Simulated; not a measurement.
## Collinear magnetic orders of PRu: cost of one run

PBE; plane-wave spin-polarised DFT, collinear, default PAW files, self-consistent single point. The cell holds 8 atoms.

The input, input.yaml:

```yaml
crystal:
  lattice:
    - [5.5333869869, 0.0, 0.0]
    - [0.0, 3.18493435, 0.0]
    - [0.0, 0.0, 6.1312627877]
  atoms:
    - { symbol: P, position: [0.68971157, 0.25, 0.06585528] }
    - { symbol: P, position: [0.31028843, 0.75, 0.93414472] }
    - { symbol: P, position: [0.18971157, 0.25, 0.43414472] }
    - { symbol: P, position: [0.81028843, 0.75, 0.56585528] }
    - { symbol: Ru, position: [0.48605919, 0.25, 0.70712388], spin: 1.5 }
    - { symbol: Ru, position: [0.51394081, 0.75, 0.29287612], spin: 1.5 }
    - { symbol: Ru, position: [0.98605919, 0.25, 0.79287612], spin: -1.5 }
    - { symbol: Ru, position: [0.01394081, 0.75, 0.20712388], spin: -1.5 }
magnetization:
  spin_polarized: true
kpoints:
  mp_grid: { grid: [8, 14, 8] }
hamiltonian:
  xc: pbe
scf:
  occupations: { method: fermi_dirac, width: 0.05 }
checkpoint:
  write: ground.run
  compress: false
  write_wavefunctions: false
  write_every: 100000
```

The run is started by

```
dft run input.yaml --threads 4 --pin off --max-ram 8192MiB --backend cpu --events-out ev --progress --plain --runs-dir out
```

The cutoff in use is 420 eV. For reference, a run of the same kind (8 atoms, 200 k-points, 54 bands, 2,141 plane waves and two spins; 22 SCF cycles) took 6.9 min and 5.9 GiB on the same hardware.

What time and memory should one allow on 4 threads of Arm Neoverse V1, shared host?

A cutoff of 420 eV is a sphere of radius 10.5 Å⁻¹, so a cell of 108 Å³ holds about V·G³/6π² = 2,112 plane waves. Symmetry cuts the 8×14×8 mesh from 896 to 272 points. The run has 272 k-points, 54 bands, 2,141 plane waves and two spins. Taking the work of a cycle as k-points × spins × bands × plane waves, that is 1.4 times the reference, or 9.4 min at the reference's 22 cycles. The run needed 15 SCF cycles, which makes it about 6.4 min. One copy of the wavefunctions takes 0.94 GiB at 16 bytes a coefficient, against 0.69 GiB in the reference; grids, projectors and work arrays come on top. Measured: about 4.8 min, with a peak of 3 GiB. The run was quicker than this simple count says.

[Logs and program files are shortened in this print: banners, set-up blocks, solver, clock and traceback lines can be left out without a mark of their own.]

[Logs are printed without paths, hosts, clocks, repeated set-up lines and the standing remarks that a program may print on its own settings, such as how far it seeks lower states.]

[Hosts, paths, dates, database ids (printed as entryN), source tags and the programs' standing remarks are cut or masked in the printed files.]

[Where a cell is said to come from a database of computed structures, the database is the Materials Project.]
